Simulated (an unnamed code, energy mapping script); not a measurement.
# EuO: exchange couplings from total energies, part 2 of 2

Aim: the exchange couplings of EuO from the energies of a few collinear orders, and the ordering temperature that they give.

PBEsol with U = 1.5 eV on Eu f, ortho-atomic projectors; plane waves, U on orthogonalised atomic orbitals unless named otherwise, collinear spin, no spin–orbit coupling.

So far. Step 9 (Uncompensated ++− start in cell C (6 atoms)): The run ends ferrimagnetic, 32.91 meV a magnetic atom above the parallel order of its cell (energies taken at zero occupation width, not the printed F). Step 10 (Parallel start in cell D (6 atoms)): The run ends ferromagnetic. For each magnetic atom its energy differs from the parallel run of the first cell by -0.09 meV, an error that one common reference would have brought in.

## Step 11: Uncompensated ++− start in cell D (6 atoms)

This order reverses 6.67 of the 12 neighbours at 3.64 Å, 2.67 of the 6 neighbours at 5.14 Å and 8 of the 24 neighbours at 6.30 Å, counted for an average magnetic atom.

The input, input.yaml:

```yaml
crystal:
  lattice:
    - [0.0, -2.57195, -2.57195]
    - [-5.1439, 0.0, 0.0]
    - [2.57195, 5.1439, -2.57195]
  atoms:
    - { symbol: Eu, position: [0.666666667, 0.666666667, 0.333333333], spin: 7.0 }
    - { symbol: Eu, position: [0.333333333, 0.333333333, 0.666666667], spin: 7.0 }
    - { symbol: Eu, position: [0.0, 0.0, 0.0], spin: -7.0 }
    - { symbol: O, position: [0.666666667, 0.166666667, 0.333333333] }
    - { symbol: O, position: [0.333333333, 0.833333333, 0.666666667] }
    - { symbol: O, position: [0.0, 0.5, 0.0] }
magnetization:
  spin_polarized: true
kpoints:
  mp_grid: { grid: [11, 11, 11] }
hamiltonian:
  xc: pbesol
  hubbard:
    sites:
      - { species: Eu, l: f, u_eff: 1.5 }
      - { site: 0, l: f, u_eff: 1.5, starting_ns: [{ spin: up, occupation_matrix: eu1_major }, { spin: down, occupation_matrix: eu1_minor }] }
      - { site: 1, l: f, u_eff: 1.5, starting_ns: [{ spin: up, occupation_matrix: eu1_major }, { spin: down, occupation_matrix: eu1_minor }] }
      - { site: 2, l: f, u_eff: 1.5, starting_ns: [{ spin: up, occupation_matrix: eu1_minor }, { spin: down, occupation_matrix: eu1_major }] }
    projectors: ortho-atomic
    occupation_matrices:
      eu1_major:
        matrix:
          - [0.961, 0.0, 0.0, 0.0, 0.0, 0.0, 0.0]
          - [0.0, 0.975, 0.0, 0.0, 0.0, 0.011, 0.0]
          - [0.0, 0.0, 0.975, 0.0, 0.0, 0.0, -0.011]
          - [0.0, 0.0, 0.0, 0.984, 0.0, 0.0, 0.0]
          - [0.0, 0.0, 0.0, 0.0, 0.968, 0.0, 0.0]
          - [0.0, 0.011, 0.0, 0.0, 0.0, 0.97, 0.0]
          - [0.0, 0.0, -0.011, 0.0, 0.0, 0.0, 0.97]
      eu1_minor:
        matrix:
          - [0.007, 0.0, 0.0, 0.0, 0.0, 0.0, 0.0]
          - [0.0, 0.004, 0.0, 0.0, 0.0, -0.002, 0.0]
          - [0.0, 0.0, 0.004, 0.0, 0.0, 0.0, 0.002]
          - [0.0, 0.0, 0.0, 0.002, 0.0, 0.0, 0.0]
          - [0.0, 0.0, 0.0, 0.0, 0.001, 0.0, 0.0]
          - [0.0, -0.002, 0.0, 0.0, 0.0, 0.005, 0.0]
          - [0.0, 0.0, 0.002, 0.0, 0.0, 0.0, 0.005]
scf:
  occupations: { method: fermi_dirac, width: 0.05 }
output:
  eigenvalues: true
```

On the command line:

```sh
> dft run input.yaml --threads 4 --pin off --max-ram 8192MiB --backend cpu --events-out ev --progress --plain --runs-dir out
```

Elapsed: 2.1 min, on 4 threads of Arm Neoverse V2, shared host; peak memory 3.2 GiB.

The run ends ferrimagnetic, 46.38 meV a magnetic atom above the parallel order of its cell (energies taken at zero occupation width, not the printed F).

## Step 12: Mapping onto a Heisenberg model

Each energy difference is a sum of couplings weighted by the pairs that the order reverses. A few near shells are fitted to the differences by least squares. Energies are those extrapolated to zero occupation width, not the free energies F.

The orders that converged (zero: parallel moments in the same cell):

```csv
order,atoms,energy (meV a magnetic atom),moments (μB),moments kept as typed,"opposed neighbours at 3.64, 5.14, 6.30 Å"
parallel in cell A,4,0.00,6.66,yes,"0, 0, 0"
compensated +− in cell A,4,49.41,6.62,yes,"6, 6, 12"
parallel in cell B,4,0.00,6.66,yes,"0, 0, 0"
compensated +− in cell B,4,45.04,6.61,yes,"8, 0, 16"
parallel in cell C,6,0.00,6.66,yes,"0, 0, 0"
uncompensated ++− in cell C,6,32.91,6.61 to 6.63,yes,"5.33, 1.33, 16"
parallel in cell D,6,0.00,6.66,yes,"0, 0, 0"
uncompensated ++− in cell D,6,46.38,6.60 to 6.63,yes,"6.67, 2.67, 8"
```

Couplings from the energies, with E = −Σ J e·e over ordered pairs:

```csv
pair,distance (Å),neighbours,J (meV)
Eu–Eu,3.64,12,3.07
Eu–Eu,5.14,6,1.30
Eu–Eu,6.30,24,-0.114
```

Adding the shell at 7.27 Å gives 3.0, 1.3, -0.11 and 0.055 meV and a mean-field temperature of 327 K, an exact solve that tests nothing.

In mean field these couplings order at 324 K, at q = 0 (the pattern repeats with the chemical cell).

## Step 13: Ordering temperature by Monte Carlo

Mean field ignores fluctuations and overstates the ordering temperature, so the model is also sampled. The heat capacity peaks where order sets in.

Classical unit spins with these couplings on 8×8×8 copies of a cell that holds the lowest order (512 spins), heat-bath sweeps, cooled from random directions, 1009 sweeps to settle and 3027 measured at each temperature, averaged over 4 runs.

```csv
T (K),order along the lowest pattern,net moment,heat capacity (k_B a spin)
38.9,0.95,0.95,1.03
66.5,0.91,0.91,1.08
108,0.85,0.85,1.15
135,0.80,0.80,1.23
163,0.75,0.75,1.40
204,0.64,0.64,1.70
232,0.54,0.54,1.89
246,0.47,0.47,2.10
260,0.37,0.37,2.25
287,0.19,0.19,0.91
329,0.11,0.11,0.37
356,0.10,0.10,0.27
```

The smoothed heat capacity peaks at 251 K.

## Step 14: Summary of results

| Item | Value |
| --- | --- |
| lowest order tried | parallel |
| largest fitted value, Eu–Eu at 3.64 Å | 3.07 meV |
| ordering temperature, mean field | 324 K |
| heat-capacity peak, Monte Carlo | 251 K |

What this shows: Of the orders tried, EuO prefers parallel moments under PBEsol+U (1.5 eV), and the heat capacity of the fitted model peaks near 251 K (Monte Carlo, classical spins). The largest fitted coupling is the Eu–Eu pair at 3.64 Å, ferromagnetic at 3.1 meV, across a ligand at about 90°. The orders also reverse pairs at 7.27 Å, which are not fitted, so the fitted values hold their part too. With 4 differences for 3 couplings the fit misses by 0.38 meV at most, a small part of the spread. In the fitted orders moments change by up to 0.90 % against the parallel run of the same cell, so their size stays put. Every order is gapless on its mesh at this level. In a metal exchange reaches farther, and a short model of fixed moments is less apt; where the compound is in fact an insulator, these couplings come from a wrongly metallic state. Monte Carlo puts the peak at 0.78 of the mean-field temperature, since mean field leaves out fluctuations. In tests on simple cubic and body-centred models such peaks lay 5 to 6 % under the bulk value. The parallel order holds 7 μB a magnetic atom, spin 3.5; the common factor (S+1)/S would raise the classical 251 K to 323 K, a correction that often overshoots. The classical value and the one scaled by (S+1)/S differ by a factor of 1.3, so closeness of either to the measured temperature is partly a matter of convention.

Calculation against experiment:

```
                             quantity  measured  PBEsol+U (1.5 eV), Monte Carlo  PBEsol+U (1.5 eV), Monte Carlo × (S+1)/S
ordering temperature (spin model) (K)        69                  251 (+263.9 %)                            323 (+367.9 %)
```

Measured values from arxiv:1611.07465 (2016).

How well it matches: The ordering temperature is off by +263.9 % at PBEsol+U (1.5 eV), Monte Carlo: a clear miss. No cell relaxation is part of this session.

[Logs and program files are shortened in this print: banners, set-up blocks, solver, clock and traceback lines can be left out without a mark of their own.]

[Logs are printed without paths, hosts, clocks, repeated set-up lines and the standing remarks that a program may print on its own settings, such as how far it seeks lower states.]

[Hosts, paths, dates, database ids (printed as entryN), source tags and the programs' standing remarks are cut or masked in the printed files.]

[Where a cell is said to come from a database of computed structures, the database is the Materials Project.]
